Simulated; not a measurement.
**ZrB2: what the settings do to the optical spectrum**

Settings are changed, step by step, from a base run on ZrB2.

Program: an electronic-structure code. Level of theory: DFT, PBE, plane-wave PAW, default files, scalar-relativistic, independent-particle optical response without local fields. Results are calculated unless marked as measured.

Report form: the programs' logs are mostly left out.

**1. Starting point**

The structure is hexagonal, space group P6/mmm (No. 191). Conventional cell: a = 3.170 Å, b = 3.170 Å, c = 3.533 Å, α = 90.00°, β = 90.00°, γ = 120.00°. Zr has 12 B at 2.54 Å nearest. Nearest to B lie 3 B at 1.83 Å and 6 Zr at 2.54 Å. Farther neighbours are not listed.

Coordinates:

```cif
data_structure
_symmetry_space_group_name_H-M 'P 1'
_symmetry_Int_Tables_number 1
_cell_length_a 3.1700
_cell_length_b 3.1700
_cell_length_c 3.5330
_cell_angle_alpha 90.000
_cell_angle_beta 90.000
_cell_angle_gamma 120.000
_cell_volume 30.75
loop_
_atom_site_label
_atom_site_type_symbol
_atom_site_fract_x
_atom_site_fract_y
_atom_site_fract_z
_atom_site_occupancy
Zr1 Zr 0.00000 0.00000 0.00000 1
B2 B 0.66667 0.33333 0.50000 1
B3 B 0.33333 0.66667 0.50000 1
```

**2. Spectrum**

The spectrum is a sum over vertical transitions between filled and empty bands at the fixed density, so many empty bands are needed.

Input file input.yaml:

```yaml
crystal:
  lattice:
    - [3.17, 0.0, 0.0]
    - [-1.585, 2.74530053, 0.0]
    - [0.0, 0.0, 3.533]
  atoms:
    - { symbol: Zr, position: [0.0, 0.0, 0.0] }
    - { symbol: B, position: [0.6666666667, 0.3333333333, 0.5] }
    - { symbol: B, position: [0.3333333333, 0.6666666667, 0.5] }
kpoints:
  mp_grid: { grid: [11, 11, 8] }
scf:
  occupations: { method: fermi_dirac, width: 0.05 }
hamiltonian:
  xc: pbe
  pseudopotentials: { kind: paw }
output:
  optics:
    e_range: [0, 20]
    de: 0.05
    sigma: 0.15
    drude_damping: 0.05
    nscf_kmesh: { grid: [12, 12, 10] }
    bands: { spectra_wanted_up_to: 20 }
```

Run with:

```console
$ dft run input.yaml --threads 4 --pin off --max-ram 8192MiB --backend cpu --events-out ev --progress --plain --runs-dir out
```

It took 61 s on 4 threads of Intel Xeon Platinum 8488C (Sapphire Rapids), shared host; peak memory 1.3 GiB; 4 min of CPU time.

Numbers from this step:

```
main peak of the optical conductivity above 1 eV, first axis : 9.980 eV
Drude plasma energy, first axis                              : 4.455 eV
bands summed                                                 : 29
spectra valid up to                                          : 27.73 eV
program's estimate of the k-sum error in Im epsilon          : 0.1 %
electrons in the f-sum                                       : 15.87
```

Im ε against photon energy; read off at these points:

| photon energy (eV) | E ∥ x or y | E ∥ z |
| --- | --- | --- |
| 1 | 32.1 | 27.4 |
| 2 | 22.5 | 23.2 |
| 3 | 13.7 | 14.4 |
| 4 | 11.3 | 13.3 |
| 5 | 8.59 | 8.91 |
| 6 | 8.43 | 8.13 |
| 7 | 8.17 | 8.92 |
| 8 | 7.63 | 7.85 |
| 9 | 8.09 | 6.88 |
| 10 | 7.33 | 5.55 |
| 11 | 3.63 | 2.89 |
| 12 | 2.97 | 2.35 |
| 13 | 2.11 | 1.65 |
| 14 | 1.63 | 1.46 |
| 15 | 1.06 | 0.957 |
| 16 | 0.786 | 0.693 |
| 17 | 0.672 | 0.486 |
| 18 | 0.546 | 0.532 |
| 19 | 0.431 | 0.389 |
| 20 | 0.359 | 0.378 |

**3. Functional LDA**

Another local or semilocal functional on the same cell shows how much of the result is the choice of functional.

This step: DFT, LDA, plane-wave PAW, default files, scalar-relativistic, independent-particle optical response without local fields.

input.yaml: that of step 2 with these lines changed.

```diff
@@ -14,3 +14,3 @@
 hamiltonian:
-  xc: pbe
+  xc: lda
   pseudopotentials: { kind: paw }
```

Wall time 61 s (4 threads); peak memory 1.3 GiB.

Numbers from this step:

- main peak of the optical conductivity above 1 eV, first axis: 9.916 eV
- Drude plasma energy, first axis: 4.440 eV
- spectra valid up to: 27.70 eV
- electrons in the f-sum: 15.86

The runs together, line E ∥ x or y. Im ε, E ∥ x or y against photon energy; read off at these points:

```
photon energy (eV)  base run  functional LDA
               0.5      32.3            32.6
               1.0      32.1            32.3
               1.5      27.9            28.1
               2.0      22.5            22.7
               2.5      17.1            17.0
               3.0      13.7            13.7
               3.5      12.1            12.2
               4.0      11.3            11.2
               4.5      9.26            9.30
               5.0      8.59            8.49
               5.5      8.94            8.89
               6.0      8.43            8.29
               6.5      7.70            7.65
               7.0      8.17            8.18
               7.5      8.43            7.99
               8.0      7.63            7.53
               8.5      8.07            8.03
               9.0      8.09            8.06
               9.5      6.81            6.98
              10.0      7.33            7.54
              10.5      5.36            5.29
              11.0      3.63            3.63
              11.5      3.45            3.55
              12.0      2.97            2.98
              12.5      2.49            2.53
              13.0      2.11            2.18
              13.5      1.90            1.87
              14.0      1.63            1.64
              14.5      1.21            1.20
              15.0      1.06            1.06
              15.5     0.921           0.902
              16.0     0.786           0.788
              16.5     0.698           0.722
              17.0     0.672           0.680
              17.5     0.576           0.582
              18.0     0.546           0.553
              18.5     0.504           0.523
              19.0     0.431           0.416
              19.5     0.361           0.372
              20.0     0.359           0.367
```

The conductivity's main peak above 1 eV goes from 9.98 to 9.92 eV and the Drude plasma energy along the first axis goes from 4.45 to 4.44 eV, at about the same cost.

**4. Functional r2SCAN**

Against step 2, at the same geometry, the functional and the cutoff change.

One rung up from the GGA: a meta-GGA.

This step: DFT, r2SCAN, plane-wave PAW, default files, scalar-relativistic, independent-particle optical response without local fields.

input.yaml: that of step 3 with these lines changed.

```diff
@@ -14,3 +14,3 @@
 hamiltonian:
-  xc: lda
+  xc: r2scan
   pseudopotentials: { kind: paw }
```

Total energies of two functionals don't compare. The cutoff isn't typed and follows the default for these files.

It took 66 s on 4 threads; peak memory 1.4 GiB.

Read-outs, printed or worked out from the files:

* main peak of the optical conductivity above 1 eV, first axis: 9.516 eV
* Drude plasma energy, first axis: 4.595 eV
* spectra valid up to: 29.14 eV
* electrons in the f-sum: 16.64

The runs together, line E ∥ x or y. The Im ε, E ∥ x or y by photon energy; read off at these points:

| photon energy (eV) | base run | functional r2SCAN |
| --- | --- | --- |
| 0.5 | 32.3 | 30.4 |
| 1.0 | 32.1 | 30.1 |
| 1.5 | 27.9 | 26.9 |
| 2.0 | 22.5 | 21.7 |
| 2.5 | 17.1 | 18.3 |
| 3.0 | 13.7 | 13.7 |
| 3.5 | 12.1 | 11.7 |
| 4.0 | 11.3 | 11.0 |
| 4.5 | 9.26 | 9.37 |
| 5.0 | 8.59 | 8.26 |
| 5.5 | 8.94 | 9.19 |
| 6.0 | 8.43 | 8.01 |
| 6.5 | 7.70 | 7.79 |
| 7.0 | 8.17 | 7.35 |
| 7.5 | 8.43 | 7.95 |
| 8.0 | 7.63 | 7.96 |
| 8.5 | 8.07 | 7.39 |
| 9.0 | 8.09 | 7.74 |
| 9.5 | 6.81 | 7.69 |
| 10.0 | 7.33 | 6.10 |
| 10.5 | 5.36 | 6.64 |
| 11.0 | 3.63 | 5.40 |
| 11.5 | 3.45 | 3.81 |
| 12.0 | 2.97 | 3.25 |
| 12.5 | 2.49 | 2.99 |
| 13.0 | 2.11 | 2.52 |
| 13.5 | 1.90 | 2.11 |
| 14.0 | 1.63 | 1.92 |
| 14.5 | 1.21 | 1.63 |
| 15.0 | 1.06 | 1.41 |
| 15.5 | 0.921 | 1.11 |
| 16.0 | 0.786 | 1.01 |
| 16.5 | 0.698 | 0.859 |
| 17.0 | 0.672 | 0.739 |
| 17.5 | 0.576 | 0.652 |
| 18.0 | 0.546 | 0.624 |
| 18.5 | 0.504 | 0.547 |
| 19.0 | 0.431 | 0.511 |
| 19.5 | 0.361 | 0.469 |
| 20.0 | 0.359 | 0.423 |

The conductivity's main peak above 1 eV goes from 9.98 to 9.52 eV and the Drude plasma energy along the first axis goes from 4.45 to 4.60 eV, at about the same cost.

**5. Spin-orbit coupling**

Spin-orbit coupling splits p, d and f bands, most on heavy atoms, and doubles the states to solve for.

This step: DFT, PBE, plane-wave PAW, default files, with spin-orbit coupling, independent-particle optical response without local fields.

input.yaml: that of step 4 with these lines changed.

```diff
@@ -14,4 +14,7 @@
 hamiltonian:
-  xc: r2scan
-  pseudopotentials: { kind: paw }
+  xc: pbe
+  pseudopotentials: { kind: paw_fr }
+magnetization:
+  noncollinear: true
+  spin_orbit: true
 output:
```

Run time: 8.5 min. Hardware: 4 threads; peak memory 2 GiB; 34 min of CPU time.

Numbers from this step:

| Property | Result |
| --- | --- |
| main peak of the optical conductivity above 1 eV, first axis | 9.993 eV |
| Drude plasma energy, first axis | 4.427 eV |
| bands summed | 58 |
| spectra valid up to | 27.73 eV |
| electrons in the f-sum | 15.87 |

The runs together, line E ∥ x or y. Table of Im ε, E ∥ x or y by photon energy; read off at these points:

```csv
photon energy (eV),base run,spin-orbit coupling
0.5,32.3,32.7
1.0,32.1,32.2
1.5,27.9,28.0
2.0,22.5,22.6
2.5,17.1,17.1
3.0,13.7,13.7
3.5,12.1,12.1
4.0,11.3,11.3
4.5,9.26,9.25
5.0,8.59,8.60
5.5,8.94,8.94
6.0,8.43,8.43
6.5,7.70,7.70
7.0,8.17,8.17
7.5,8.43,8.44
8.0,7.63,7.63
8.5,8.07,8.07
9.0,8.09,8.07
9.5,6.81,6.82
10.0,7.33,7.32
10.5,5.36,5.37
11.0,3.63,3.62
11.5,3.45,3.45
12.0,2.97,2.97
12.5,2.49,2.49
13.0,2.11,2.11
13.5,1.90,1.91
14.0,1.63,1.63
14.5,1.21,1.21
15.0,1.06,1.06
15.5,0.921,0.921
16.0,0.786,0.787
16.5,0.698,0.699
17.0,0.672,0.672
17.5,0.576,0.576
18.0,0.546,0.546
18.5,0.504,0.504
19.0,0.431,0.431
19.5,0.361,0.360
20.0,0.359,0.360
```

The conductivity's main peak above 1 eV hardly moves (9.980 to 9.993 eV) and the Drude plasma energy along the first axis goes from 4.45 to 4.43 eV, at 8.3 times the base run's time.

**6. Runs side by side**

Times are for 4 threads of Intel Xeon Platinum 8488C (Sapphire Rapids), shared host. Results by setting:

| no. | run | Drude plasma energy, first axis (eV) | main peak of the optical conductivity above 1 eV, first axis (eV) | time | memory (GiB) |
| --- | --- | --- | --- | --- | --- |
| 1 | spectrum | 4.455 | 9.980 | 61 s | 1.3 |
| 2 | functional LDA | 4.440 | 9.916 | 61 s | 1.3 |
| 3 | functional r2SCAN | 4.595 | 9.516 | 66 s | 1.4 |
| 4 | spin-orbit coupling | 4.427 | 9.993 | 8.5 min | 2.0 |

**7. Results**

```
main peak of the optical conductivity above 1 eV, first axis : 9.98 eV
Drude plasma energy, first axis                              : 4.45 eV
```

The Drude plasma energy along the first axis moves most in “functional r2SCAN” (+3 %). It changes by under 1 % in “spin-orbit coupling” and “functional LDA”. Along x the bare Drude plasma energy is 4.5 eV; Re ε first rises through zero at 0.76 eV, far lower, because interband transitions screen the carriers. Im ε is 32 there, so the loss peak at that energy is weak. Across the runs of step 6 the Drude plasma energy, first axis runs from 4.43 eV (spin-orbit coupling) to 4.60 eV (functional r2SCAN), while the wall time spans a factor of 8.4. In the base run ε includes the program's bounded estimate of what the bands above those summed add. The carriers' damping of 0.05 eV is typed, not computed; at 0.8 eV the carriers give 6 % of Im ε along the first axis; the rest comes from the sum over bands, which at low energy also holds close bands and the noise of the mesh. The Fermi-Dirac width of 0.05 eV acts as an electron temperature of 580 K in the carriers' term.

[Logs are printed without paths, hosts, clocks, repeated set-up lines and the standing remarks that a program may print on its own settings, such as how far it seeks lower states.]

[Hosts, paths, dates, database ids (printed as entryN), source tags and the programs' standing remarks are cut or masked in the printed files.]
